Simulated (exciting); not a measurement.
Consider NaF (Villiaumite), space group Fm-3m.

```cif
data_structure
_symmetry_space_group_name_H-M 'P 1'
_symmetry_Int_Tables_number 1
_cell_length_a 3.2810
_cell_length_b 3.2810
_cell_length_c 3.2810
_cell_angle_alpha 60.000
_cell_angle_beta 60.000
_cell_angle_gamma 60.000
_cell_volume 24.97
loop_
_atom_site_label
_atom_site_type_symbol
_atom_site_fract_x
_atom_site_fract_y
_atom_site_fract_z
_atom_site_occupancy
Na1 Na 0.00000 0.00000 0.00000 1
F2 F 0.50000 0.50000 0.50000 1
```

Absorber: atom 2, with 6 Na at 2.32 Å (octahedral, site symmetry m-3m). Method: exciting, all-electron LAPW+lo, PBEsol, exchange and screened direct term (singlet BSE), 6×6×6 shifted k points, 12 conduction bands, |G+q| up to 3 bohr⁻¹, full RPA screening with nempty = 31, Lorentzian half width 0.45 eV.

Question: What does the F K spectrum look like, and is there a bound core exciton?

Bound core exciton? Yes on this mesh: the first bright state (over 5 % of the brightest) lies at -0.80 eV from the Kohn–Sham onset and at -0.99 eV from the lowest bare transition of its own mesh; weaker or dark states reach down to -2.17 eV. Maxima (height): -0.3 eV (1.00), 10.3 eV (0.43) and 18.4 eV (0.35).

Energy from the Kohn–Sham onset, core level to the lowest empty state found on the meshes used; Im ε in relative units:

```tsv
E (eV)	Im ε
-5.0	0.02
-4.5	0.03
-4.0	0.03
-3.5	0.04
-3.0	0.06
-2.5	0.08
-2.0	0.13
-1.5	0.24
-1.0	0.56
-0.5	0.99
0.0	0.97
0.5	0.88
1.0	0.82
1.5	0.75
2.0	0.67
2.5	0.58
3.0	0.54
3.5	0.45
4.0	0.39
4.5	0.31
5.0	0.21
5.5	0.16
6.0	0.14
6.5	0.14
7.0	0.18
7.5	0.22
8.0	0.21
8.5	0.22
9.0	0.25
9.5	0.30
10.0	0.40
10.5	0.43
11.0	0.35
11.5	0.26
12.0	0.20
12.5	0.16
13.0	0.15
13.5	0.15
14.0	0.17
14.5	0.17
15.0	0.17
15.5	0.19
16.0	0.19
16.5	0.24
17.0	0.30
17.5	0.34
18.0	0.35
18.5	0.35
19.0	0.27
19.5	0.21
20.0	0.19
20.5	0.16
21.0	0.14
21.5	0.11
22.0	0.10
22.5	0.09
23.0	0.10
23.5	0.11
```

With 216 k points the binding energies are rough. Exchange and the short-range direct term aren't converged in the kernel cutoff. The zero comes from the unshifted 5×5×5 ground-state mesh; it is exact only where the band minimum lies on that mesh. The Kohn–Sham onset, 655 eV, is no photon energy: the scale needs a rigid shift. Bands and screening come from semilocal DFT, whose small gap overscreens. Vibrations and energy-dependent lifetimes are left out. The structure is a published determination, not relaxed.

Wall times in the study that this comes from, which may hold more runs than are used here (exciting, PBEsol, LAPW, NaF, 2 atoms), all on 4 MPI ranks of Arm Neoverse V1, shared host:

| run | k-mesh | empty bands | runs | wall time |
| --- | --- | --- | --- | --- |
| SCF | 5×5×5 | – | 2 | 12 s each |
| core-level BSE | 6×6×6 | 12 | 1 | 8.6 min |

Each time is that of one step. Some steps read the files of earlier runs, which need not all be listed here.

[Banner, clock and machine lines of the logs are left out without a mark of their own.]

[Logs are printed without paths, hosts, clocks, repeated set-up lines and the standing remarks that a program may print on its own settings, such as how far it seeks lower states.]

[Hosts, paths, dates, database ids (printed as entryN), source tags and the programs' standing remarks are cut or masked in the printed files.]
